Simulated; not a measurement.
## FePt3 (Isoferroplatinum): parallel and opposed starts

Does FePt3 (Isoferroplatinum) prefer parallel or opposed moments?

Calculated with an electronic-structure code; PBE; plane-wave spin-polarised DFT, collinear, PAW, self-consistent single point; PAW set soft_1.

### Step 1. Starting point

Symmetry: Pm-3m, No. 221, cubic system. Conventional cell: a = 3.864 Å, b = 3.864 Å, c = 3.864 Å, α = 90.00°, β = 90.00°, γ = 90.00°. Nearest to Fe lie 12 Pt at 2.73 Å. Nearest to Pt lie 4 Fe at 2.73 Å and 8 Pt at 2.73 Å. Farther neighbours are not listed.

### Step 2. Run 1 (ferro +)

The density is converged from the given moments; the state reached depends on that start.

All moments start parallel, the simplest order.

Input file input.yaml:

```yaml
crystal:
  lattice:
    - [3.864, 0.0, 0.0]
    - [0.0, 3.864, 0.0]
    - [0.0, 0.0, 3.864]
  atoms:
    - { symbol: Fe, position: [0.0, 0.0, 0.0], spin: 2.8 }
    - { symbol: Pt, position: [0.0, 0.5, 0.5] }
    - { symbol: Pt, position: [0.5, 0.0, 0.5] }
    - { symbol: Pt, position: [0.5, 0.5, 0.0] }
magnetization:
  spin_polarized: true
kpoints:
  mp_grid: { grid: [8, 8, 8] }
hamiltonian:
  xc: pbe
  pseudopotentials: { kind: paw, paw: { folder: soft_1 } }
scf:
  occupations: { method: fermi_dirac, width: 0.05 }
  lower_state_search: "off"
checkpoint:
  write: ground.run
  compress: false
  write_wavefunctions: false
  write_every: 100000
```

The run is started by

```console
> dft run input.yaml --threads 4 --pin off --max-ram 8192MiB --backend cpu --events-out ev --progress --plain --runs-dir out
```

Numbers of over 12 decimals in the logs are rounded to 6 here.

Log:

```text
Engine: dft, x86_64-unknown-linux-gnu
Pseudopotentials: kind: paw
Pseudopotential: Fe, paw, valence charge 16, recommended cutoff 420 eV (normal), soft_1/Fe.paw
Pseudopotential: Pt, paw, valence charge 18, recommended cutoff 420 eV (normal), soft_1/Pt.paw
Functional definition: PBE
  parameter kappa = 0.804
  parameter beta = 0.066725
  exchange = pbe_x(kappa = kappa, mu = beta*pi^2/3)
  correlation = pbe_c(beta = beta)
Crystal: 4 atoms, lattice volume = 57.691 Å³
Basis set: ecut = 420 eV, 1141 PW (Γ)
Bands: 44, of which v1, the nominal top of the filled ones, is band 35 counted from 1 (34 counted from 0)
Symmetry: 48 space group operations
Space group: Pm-3m (ITA 221), of the structure as read, at distance tolerance 3.9e-5 Å
Magnetic group: BNS 221.92 (UNI 1594), of the structure as read, at distance tolerance 3.9e-5 Å
k-points: 35 of 512
Non-local potential: Fe, projectors of the file, l = 0: 3, l = 1: 2, l = 2: 3, l = 3: 1
Non-local potential: Pt, projectors of the file, l = 0: 3, l = 1: 2, l = 2: 2, l = 3: 1
PAW form: soft (Blöchl's): semilocal exchange-correlation on the pseudo side does not see the compensation charge
PAW one-centre angular grid: Fe, 590 points (default); XC on 64 Gauss nodes
PAW one-centre angular grid: Pt, 590 points (default); XC on 64 Gauss nodes
Initial density: superposition of atomic densities (chi_scale 0.1, normalization cell)
Starting moments: Σ|m| = 2.8 μB on 1 of 4 sites
Initial wavefunctions: pseudopotential atomic-orbital guess
Functional: x = pbe(κ = 0.804, μ = 0.219515), c = pbe(β = 0.066725)
SCF iter   1: F=—  HF=-42060.002405 eV  |F-HF|=—  |Δ(HF+E_count)|=         —  Δρ=2.16e-1 (↑7.62e-2 ↓2.16e-1)  dr2=6.57e1  dr2_m=3.41e0  M=1.742 μB ∫|m|=1.785 μB  β_m=0.30  ethr=3.10e-3  ⟨swp⟩=5.6  Hψ=9984  notcnv=0  defer=12
preconditioner: auto → Kerker (q_TF=auto, 2.818 Å⁻¹)  [metal: Δε(μ)=0.004 eV  Ē_g=8.573 eV  σ=0.050 eV  W_gap=0.02  n_scr=26 (ndim 8)  ℏωp=30.1 eV  f_vac=0.000  D(μ)=5.69/eV (n_scr^D=80)]
spin=Collinear: Kerker preconditioning applied to the charge; magnetization (m = ρ↑ − ρ↓) channel mixes plain (no charge-response kernel on spin).
SCF iter   2: F=—  HF=-42059.298946 eV  |F-HF|=—  |Δ(HF+E_count)|=   7.03e-1  Δρ=1.74e-1 (↑1.09e-1 ↓1.74e-1)  dr2=4.38e1  dr2_m=7.94e-1  M=3.836 μB ∫|m|=3.845 μB  β_m=1.00  ethr=3.10e-3  ⟨swp⟩=3.2  Hψ=6939  notcnv=0  defer=131
SCF iter   3: F=—  HF=-42055.325862 eV  |F-HF|=—  |Δ(HF+E_count)|=    3.97e0  Δρ=4.17e-2 (↑2.02e-2 ↓4.17e-2)  dr2=1.53e0  dr2_m=8.52e-2  M=3.891 μB ∫|m|=3.974 μB  β_m=1.00  ethr=3.10e-3  ⟨swp⟩=3.0  Hψ=6705  notcnv=0  defer=104
SCF iter   4: F=—  HF=-42055.627263 eV  |F-HF|=—  |Δ(HF+E_count)|=   3.01e-1  Δρ=1.03e-1 (↑2.80e-2 ↓1.03e-1)  dr2=1.13e1  dr2_m=8.73e-1  M=3.001 μB ∫|m|=3.162 μB  β_m=0.30  ethr=2.19e-3  ⟨swp⟩=2.3  Hψ=6325  notcnv=0  defer=112
SCF iter   5: F=—  HF=-42055.320793 eV  |F-HF|=—  |Δ(HF+E_count)|=   3.06e-1  Δρ=6.86e-2 (↑1.46e-2 ↓6.86e-2)  dr2=3.47e0  dr2_m=6.69e-1  M=4.303 μB ∫|m|=4.422 μB  β_m=1.00  ethr=2.19e-3  ⟨swp⟩=2.5  Hψ=5563  notcnv=0  defer=113
SCF iter   6: F=—  HF=-42055.050400 eV  |F-HF|=—  |Δ(HF+E_count)|=   2.70e-1  Δρ=1.46e-2 (↑1.46e-2 ↓1.13e-2)  dr2=3.43e-2  dr2_m=7.90e-2  M=4.063 μB ∫|m|=4.209 μB  β_m=0.30  ethr=2.19e-3  ⟨swp⟩=2.0  Hψ=3926  notcnv=0  defer=117
SCF iter   7: F=—  HF=-42055.224716 eV  |F-HF|=—  |Δ(HF+E_count)|=   1.74e-1  Δρ=1.81e-2 (↑1.30e-2 ↓1.81e-2)  dr2=7.43e-1  dr2_m=6.47e-3  M=4.307 μB ∫|m|=4.451 μB  β_m=1.00  ethr=4.89e-5  ⟨swp⟩=2.1  Hψ=5484  notcnv=0  defer=118
SCF iter   8: F=—  HF=-42055.269735 eV  |F-HF|=—  |Δ(HF+E_count)|=   4.50e-2  Δρ=1.14e-2 (↑1.14e-2 ↓8.88e-3)  dr2=3.25e-1  dr2_m=1.11e-3  M=4.291 μB ∫|m|=4.446 μB  β_m=0.30  ethr=4.89e-5  ⟨swp⟩=1.6  Hψ=3642  notcnv=0  defer=118
SCF iter   9: F=—  HF=-42055.301139 eV  |F-HF|=—  |Δ(HF+E_count)|=   3.14e-2  Δρ=8.99e-3 (↑7.00e-3 ↓8.99e-3)  dr2=6.62e-3  dr2_m=3.35e-2  M=4.142 μB ∫|m|=4.306 μB  β_m=0.30  ethr=4.89e-5  ⟨swp⟩=2.0  Hψ=5148  notcnv=0  defer=118
SCF iter  10: F=—  HF=-42055.324642 eV  |F-HF|=—  |Δ(HF+E_count)|=   2.35e-2  Δρ=4.93e-3 (↑4.01e-3 ↓4.93e-3)  dr2=6.64e-4  dr2_m=1.05e-2  M=4.166 μB ∫|m|=4.331 μB  β_m=1.00  ethr=9.46e-6  ⟨swp⟩=2.0  Hψ=5608  notcnv=0  defer=118
[...]
spin-set hold released at iteration 14 (site moments contracting): the magnetisation degrees of freedom join the quasi-Newton model from the next iteration; the mixer history was flushed
[...]
SCF iter  18: F=—  HF=-42055.348533 eV  |F-HF|=—  |Δ(HF+E_count)|=   2.37e-4  Δρ=1.01e-4 (↑7.63e-5 ↓1.01e-4)  dr2=1.67e-6  dr2_m=3.51e-6  M=4.216 μB ∫|m|=4.392 μB  β_m=0.81  ethr=1.29e-8  ⟨swp⟩=2.0  Hψ=5277  notcnv=0  defer=118
SCF iter  19: F=—  HF=-42055.348537 eV  |F-HF|=—  |Δ(HF+E_count)|=   3.87e-6  Δρ=1.04e-4 (↑1.54e-5 ↓1.04e-4)  dr2=9.25e-6  dr2_m=1.10e-6  M=4.216 μB ∫|m|=4.392 μB  β_m=0.90  ethr=2.39e-9  ⟨swp⟩=2.0  Hψ=5175  notcnv=0  defer=118
SCF iter  20: F=—  HF=-42055.348537 eV  |F-HF|=—  |Δ(HF+E_count)|=   1.88e-7  Δρ=1.65e-5 (↑9.17e-6 ↓1.65e-5)  dr2=3.49e-7  dr2_m=3.48e-8  M=4.217 μB ∫|m|=4.394 μB  β_m=0.95  ethr=2.39e-9  ⟨swp⟩=1.9  Hψ=3373  notcnv=0  defer=118
iter 21 met the thresholds in force, and the SCF goes on: an eigenvalue changes by 1.64 meV, over its tolerance of 0.50 meV (output.eigenvalues, Limitations)
SCF iter  21: F=-42055.348537 eV  HF=-42055.348537 eV  |F-HF|=7.06e-8  |Δ(HF+E_count)|=   1.20e-8  Δρ=6.50e-6 (↑4.58e-6 ↓6.50e-6)  dr2=6.58e-8  dr2_m=3.81e-9  M=4.217 μB ∫|m|=4.394 μB  β_m=0.71  ethr=1.43e-10  ⟨swp⟩=1.1  Hψ=6328  notcnv=0
iter 22 met the thresholds in force, and the SCF goes on: an eigenvalue changes by 1.01 meV, over its tolerance of 0.50 meV (output.eigenvalues, Limitations)
SCF iter  22: F=-42055.348537 eV  HF=-42055.348537 eV  |F-HF|=2.58e-8  |Δ(HF+E_count)|=  9.53e-10  Δρ=6.05e-6 (↑7.12e-7 ↓6.05e-6)  dr2=2.92e-8  dr2_m=4.36e-9  M=4.217 μB ∫|m|=4.394 μB  β_m=1.00  ethr=9.39e-11  ⟨swp⟩=1.1  Hψ=6559  notcnv=0
Mixer restart at iter 22: flushing history
SCF iter  23: F=-42055.348526 eV  HF=-42055.348537 eV  |F-HF|=1.11e-5  |Δ(HF+E_count)|=   5.11e-7  Δρ=1.04e-4 (↑2.55e-5 ↓1.04e-4)  dr2=1.16e-5  dr2_m=1.02e-6  M=4.218 μB ∫|m|=4.395 μB  β_m=1.00  ethr=4.18e-11  ⟨swp⟩=2.4  Hψ=5305  notcnv=0  defer=119  κ⁻¹=1.0e0(r=1)
SCF iter  24: F=-42055.348537 eV  HF=-42055.348537 eV  |F-HF|=1.31e-8  |Δ(HF+E_count)|=   5.11e-7  Δρ=3.70e-6 (↑8.31e-7 ↓3.70e-6)  dr2=1.48e-8  dr2_m=1.59e-9  M=4.217 μB ∫|m|=4.394 μB  ethr=4.18e-11  ⟨swp⟩=1.0  Hψ=8658  notcnv=0
SCF 1 converged in 24 iterations: F = -42055.348537 eV  dr2 = 1.48e-8
  greatest PAW one-centre occupation: 1.001 electrons in one spin orbital (limit 2), on the Fe atom at site 0 (counted from 0), in its partial waves of l = 1
SCF converged after 24 iterations
an eigenvalue changed by more than its tolerance at an iteration that met the thresholds in force, so the SCF went on 2 times, its first undamped step at iteration 22: the last check found none over its tolerance
Magnetization: 4.2170 μB (37.1085 up, 32.8915 down)
Absolute magnetization: 4.3943 μB (∫|ρ↑−ρ↓|, with the PAW one-centre terms)
Spin contamination: 0.1144 ħ² per cell (⟨S²⟩ above its minimum at these occupations)
Per-site moments (μB) at R_I (Å): [(3.238648, 1.127057), (0.344583, 1.127057), (0.344583, 1.127057), (0.344583, 1.127057)]
Free energy (F): -42055.348537 eV
Harris-Foulkes:  -42055.348537 eV  (|F-HF|=1.31e-8)
Internal energy: -42055.310190 eV  (E = F + TS)
E sigma→0 (E₀):  -42055.329363 eV
Entropy (-TS):   -0.038347 eV (-9.587 meV/atom)
Fermi energy:    22.302302 eV
--- Per-component energies (eV) ---
  E_band       = -624.769313
  E_kinetic    = 2117.894553
  E_local      = -6502.215217  (includes V_loc(G=0)·N_el)
  E_nonlocal   = 903.446057
  E_hartree    = 2545.943176
  E_xc         = -807.994873
  E_vxc        = -956.796783  (∫ρ·V_xc dr)
  E_paw        = -29834.593998  (= ΣΔE_a)
  E_vpaw       = -1278.985597  (= ΣTr[D̂ρ^β])
  E_aug_tail   = 0.002523  (compensation charges beyond the density's cutoff)
  E_ewald      = -10477.792411
  E_smearing   = -0.038347  (= −TS)
  E_closure    = -0.000000  (closes the sum)
  Σ components = -42055.348537   (vs F -42055.348537, Δ=0.00e0)
```

Wall time 14 s (4 threads of Intel Xeon Platinum 8488C (Sapphire Rapids), shared host); peak memory 0.52 GiB; 25 s of CPU time.

Site moment by atom:

```csv
atom,site moment (μB)
Fe1,3.24
Pt2,0.34
Pt3,0.34
Pt4,0.34
```

The run ends ferromagnetic, with moments up to 3.24 μB.

### Step 3. Order 2, typed as antiferro q=(0,1/2,1/2) +−

Wavevectors q are in fractions of the reciprocal vectors of the first cell as typed.

Now an order with opposed moments, at the same cutoff and smearing.

The cell is doubled to 8 atoms to hold this order.

input.yaml, the sections that differ from step 2:

```yaml
crystal:
  lattice:
    - [3.864, 0.0, 0.0]
    - [0.0, 7.728, 0.0]
    - [0.0, 3.864, 3.864]
  atoms:
    - { symbol: Fe, position: [0.0, 0.0, 0.0], spin: 2.8 }
    - { symbol: Fe, position: [0.0, 0.5, 0.0], spin: -2.8 }
    - { symbol: Pt, position: [0.0, 0.0, 0.5] }
    - { symbol: Pt, position: [0.0, 0.5, 0.5] }
    - { symbol: Pt, position: [0.5, 0.75, 0.5] }
    - { symbol: Pt, position: [0.5, 0.25, 0.5] }
    - { symbol: Pt, position: [0.5, 0.25, 0.0] }
    - { symbol: Pt, position: [0.5, 0.75, 0.0] }
kpoints:
  mp_grid: { grid: [8, 4, 8] }
# magnetization, hamiltonian, scf, checkpoint: as in step 2
```

Log:

```text
[...]
Crystal: 8 atoms, lattice volume = 115.383 Å³
Basis set: ecut = 420 eV, 2273 PW (Γ)
Bands: 88, of which v1, the nominal top of the filled ones, is band 70 counted from 1 (69 counted from 0)
Symmetry: 16 space group operations
[...]
k-points: 45 of 256
[...]
Starting moments: Σ|m| = 5.6 μB on 2 of 8 sites
Starting magnetic order: antiferromagnet; a translation exchanges its spin sublattices: spin-degenerate at every k-point
[...]
SCF iter   1: F=—  HF=-84119.909241 eV  |F-HF|=—  |Δ(HF+E_count)|=         —  Δρ=1.64e-1 (↑1.64e-1 ↓1.64e-1)  dr2=1.34e2  dr2_m=7.17e0  M=0.000 μB ∫|m|=2.290 μB  β_m=0.30  ethr=3.10e-3  ⟨swp⟩=5.0  Hψ=12265  notcnv=0  defer=89
[...]
SCF iter  16: F=—  HF=-84110.889748 eV  |F-HF|=—  |Δ(HF+E_count)|=   1.13e-3  Δρ=1.50e-4 (↑1.50e-4 ↓1.50e-4)  dr2=3.57e-5  dr2_m=1.93e-5  M=0.000 μB ∫|m|=7.040 μB  β_m=0.30  ethr=5.78e-8  ⟨swp⟩=2.0  Hψ=6509  notcnv=0  defer=303
[...]
spin-set hold released at iteration 16 (settled: charge residual and site-moment steps within their bounds): the magnetisation degrees of freedom join the quasi-Newton model from the next iteration; the mixer history was flushed
SCF iter  17: F=—  HF=-84110.890459 eV  |F-HF|=—  |Δ(HF+E_count)|=   7.11e-4  Δρ=2.05e-4 (↑2.05e-4 ↓2.05e-4)  dr2=2.02e-5  dr2_m=4.23e-5  M=0.000 μB ∫|m|=7.043 μB  β_m=0.65  ethr=2.55e-8  ⟨swp⟩=2.0  Hψ=6500  notcnv=0  defer=303
[...]
SCF iter  22: F=-84110.891246 eV  HF=-84110.891246 eV  |F-HF|=8.50e-8  |Δ(HF+E_count)|=   1.77e-8  Δρ=4.01e-6 (↑4.01e-6 ↓4.01e-6)  dr2=9.93e-8  dr2_m=2.97e-9  M=0.000 μB ∫|m|=7.055 μB  ethr=7.14e-11  ⟨swp⟩=2.2  Hψ=7042  notcnv=0
SCF 1 converged in 22 iterations: F = -84110.891246 eV  dr2 = 9.93e-8
[...]
SCF converged after 22 iterations
Magnetization: 0.0000 μB (70.0000 up, 70.0000 down)
Absolute magnetization: 7.0812 μB (∫|ρ↑−ρ↓|, with the PAW one-centre terms)
[...]
Per-site moments (μB) at R_I (Å): [(3.257390, 1.127057), (-3.257390, 1.127057), (-1.3873612586722925e-16, 1.127057), (1.4178094461481244e-16, 1.127057), (6.83581253693667e-16, 1.127057), (-6.748071164653181e-16, 1.127057), (-8.822037675222569e-16, 1.127057), (8.927238260148999e-16, 1.127057)]
Free energy (F): -84110.891246 eV
[...]
Internal energy: -84110.839658 eV  (E = F + TS)
E sigma→0 (E₀):  -84110.865452 eV
Entropy (-TS):   -0.051589 eV (-6.449 meV/atom)
Fermi energy:    22.227323 eV
[...]
```

Run time: 13 s. Hardware: 4 threads; peak memory 0.96 GiB; 49 s of CPU time.

Site moment by atom:

```csv
atom,site moment (μB)
Fe1,3.26
Fe2,-3.26
Pt3,0.00
Pt4,0.00
Pt5,0.00
Pt6,0.00
Pt7,0.00
Pt8,0.00
```

The run ends antiferromagnetic, with moments up to 3.26 μB, 24.3 meV an atom below the first run in free energy.

### Step 4. Start 3: antiferro q=(0,0,1/2) +−

The density is converged from the given moments; the state reached depends on that start.

This order needs a doubled cell of 8 atoms.

This run holds the same structure in another cell (b 7.728 → 3.864 Å, c 5.465 → 7.728 Å, α 45.0 → 90.0°).

input.yaml, the sections that differ from step 3:

```yaml
crystal:
  lattice:
    - [3.864, 0.0, 0.0]
    - [0.0, 3.864, 0.0]
    - [0.0, 0.0, 7.728]
  atoms:
    - { symbol: Fe, position: [0.0, 0.0, 0.0], spin: 2.8 }
    - { symbol: Fe, position: [0.0, 0.0, 0.5], spin: -2.8 }
    - { symbol: Pt, position: [0.0, 0.5, 0.25] }
    - { symbol: Pt, position: [0.0, 0.5, 0.75] }
    - { symbol: Pt, position: [0.5, 0.0, 0.25] }
    - { symbol: Pt, position: [0.5, 0.0, 0.75] }
    - { symbol: Pt, position: [0.5, 0.5, 0.0] }
    - { symbol: Pt, position: [0.5, 0.5, 0.5] }
kpoints:
  mp_grid: { grid: [8, 8, 4] }
# magnetization, hamiltonian, scf, checkpoint: as in step 3
```

Log:

```text
[...]
Crystal: 8 atoms, lattice volume = 115.383 Å³
Basis set: ecut = 420 eV, 2281 PW (Γ)
Bands: 88, of which v1, the nominal top of the filled ones, is band 70 counted from 1 (69 counted from 0)
[... 1 set-up line as in the run before ...]
[...]
k-points: 45 of 256
[...]
Starting moments: Σ|m| = 5.6 μB on 2 of 8 sites
[...]
Free energy (F): -84110.850748 eV
[...]
Internal energy: -84110.795748 eV  (E = F + TS)
E sigma→0 (E₀):  -84110.823248 eV
Entropy (-TS):   -0.055000 eV (-6.875 meV/atom)
Fermi energy:    22.224696 eV
[...]
[key lines of the parts left out:]
SCF converged after 23 iterations
Magnetization: 0.0000 μB (70.0000 up, 70.0000 down)
```

Wall time 14 s (4 threads); peak memory 0.94 GiB; 51 s of CPU time.

Site moment by atom:

```csv
atom,site moment (μB)
Fe1,3.29
Fe2,-3.29
Pt3,0.00
Pt4,0.00
Pt5,0.00
Pt6,0.00
Pt7,0.15
Pt8,-0.15
```

The run ends antiferromagnetic, with moments up to 3.29 μB, 19.2 meV an atom below the first run in free energy.

### Step 5. Run 4 (antiferro q=(1/2,1/2,1/2) +−)

This order needs a doubled cell of 8 atoms.

This run holds the same structure in another cell (a 3.864 → 7.728 Å, b 3.864 → 5.465 Å, c 7.728 → 5.465 Å, α 90.0 → 60.0°, β 90.0 → 45.0°, γ 90.0 → 45.0°).

input.yaml, the sections that differ from step 4:

```yaml
crystal:
  lattice:
    - [7.728, 0.0, 0.0]
    - [3.864, 3.864, 0.0]
    - [3.864, 0.0, 3.864]
  atoms:
    - { symbol: Fe, position: [0.0, 0.0, 0.0], spin: 2.8 }
    - { symbol: Fe, position: [0.5, 0.0, 0.0], spin: -2.8 }
    - { symbol: Pt, position: [0.5, 0.5, 0.5] }
    - { symbol: Pt, position: [0.0, 0.5, 0.5] }
    - { symbol: Pt, position: [0.0, 0.0, 0.5] }
    - { symbol: Pt, position: [0.5, 0.0, 0.5] }
    - { symbol: Pt, position: [0.0, 0.5, 0.0] }
    - { symbol: Pt, position: [0.5, 0.5, 0.0] }
kpoints:
  mp_grid: { grid: [4, 8, 8] }
# magnetization, hamiltonian, scf, checkpoint: as in step 4
```

Log:

```text
[...]
Crystal: 8 atoms, lattice volume = 115.383 Å³
Basis set: ecut = 420 eV, 2229 PW (Γ)
Bands: 88, of which v1, the nominal top of the filled ones, is band 70 counted from 1 (69 counted from 0)
[... 1 set-up line as in the run before ...]
[...]
k-points: 19 of 256
[...]
Starting moments: Σ|m| = 5.6 μB on 2 of 8 sites
[...]
Free energy (F): -84110.680692 eV
[...]
Internal energy: -84110.624502 eV  (E = F + TS)
E sigma→0 (E₀):  -84110.652597 eV
Entropy (-TS):   -0.056189 eV (-7.024 meV/atom)
Fermi energy:    22.207473 eV
[...]
[key lines of the parts left out:]
SCF converged after 20 iterations
Magnetization: 0.0000 μB (70.0000 up, 70.0000 down)
```

Run time: 7.7 s. Hardware: 4 threads; peak memory 0.79 GiB.

The run ends antiferromagnetic, with moments up to 3.34 μB, 2.05 meV an atom above the first run in free energy.

### Step 6. The states side by side

Lowest of the starts tried; no proof of the ground state. Ranking, by row:

```csv
typed order,final state,order kept,energy over the lowest (meV an atom),energy (meV a magnetic atom),largest moment (μB),net moment (μB a cell),atoms
"antiferro q=(0,1/2,1/2) +-",antiferromagnetic,yes,0,0,3.257,0,8
"antiferro q=(0,0,1/2) +-",antiferromagnetic,yes,5.062,20.25,3.29,0,8
ferro +,ferromagnetic,yes,24.27,97.09,3.239,4.217,4
"antiferro q=(1/2,1/2,1/2) +-",antiferromagnetic,yes,26.32,105.3,3.341,0,8
```

### Step 7. Do the couplings give these energies?

Couplings from a run on the lowest state (constrained moments), the nearest shells, then any above a tenth of the largest J:

```csv
pair,distance (Å),mean J (meV),range within the shell (meV)
Fe–Fe,3.86,1.07,4.8
Fe–Fe,5.46,-5.76,4.1
Fe–Fe,6.69,0.683,0
Fe–Fe,7.73,1.17,0.96
Fe–Fe,8.64,0.0896,0.86
Fe–Fe,9.46,0.298,0.57
```

With E = −Σ J e·e over ordered pairs, summed pair by pair out to 10.93 Å, the orders cost (meV a magnetic atom):

```csv
typed order,self-consistent,from the couplings
"antiferro q=(0,1/2,1/2) +-",0.0,0.0
"antiferro q=(0,0,1/2) +-",20.2,-15.4
ferro +,97.1,61.2
"antiferro q=(1/2,1/2,1/2) +-",105.3,89.3
```

### Step 8. Summary of results

```json
{"lowest state found": "antiferromagnetic (typed antiferro q=(0,1/2,1/2) +−)", "largest site moment in that state": "3.26 μB", "net moment a cell in that state": "0 μB", "next state": "antiferromagnetic, 20.2 meV a magnetic atom higher"}
```

In words: Of the runs that finished, the antiferromagnetic state from the start «antiferro q=(0,1/2,1/2) +−» lies lowest, with moments up to 3.26 μB, 20 meV a magnetic atom below the next, another antiferromagnetic state. The moments on Fe change by no more than 4 % between the orders, so they keep their size. A coupling run on the lowest state with moments reads a negative rotation (-24 meV a cell at q = (0.00, 0.00, -0.50) of its cell, a point of a coarse mesh), so another order, collinear or not, may lie lower; for orders in the ranking the self-consistent energies outweigh this reading. The couplings rank the orders otherwise than the self-consistent runs; why was not tested.

What this leaves open: Only free energies at a smearing of 0.05 eV are compared; with states at the Fermi level the differences shift at zero width. Only 4 distinct collinear end states were compared; further patterns, canted and longer-period orders are not in the ranking. The cell is a database entry; whether it is the phase that this substance takes at low temperature was not checked, so the results belong to this structure alone. The program's own search for lower states was off in the run that this rests on.

[Logs and program files are shortened in this print: banners, set-up blocks, solver, clock and traceback lines can be left out without a mark of their own.]

[Logs are printed without paths, hosts, clocks, repeated set-up lines and the standing remarks that a program may print on its own settings, such as how far it seeks lower states.]

[Hosts, paths, dates, database ids (printed as entryN), source tags and the programs' standing remarks are cut or masked in the printed files.]

[Where a cell is said to come from a database of computed structures, the database is the Materials Project.]
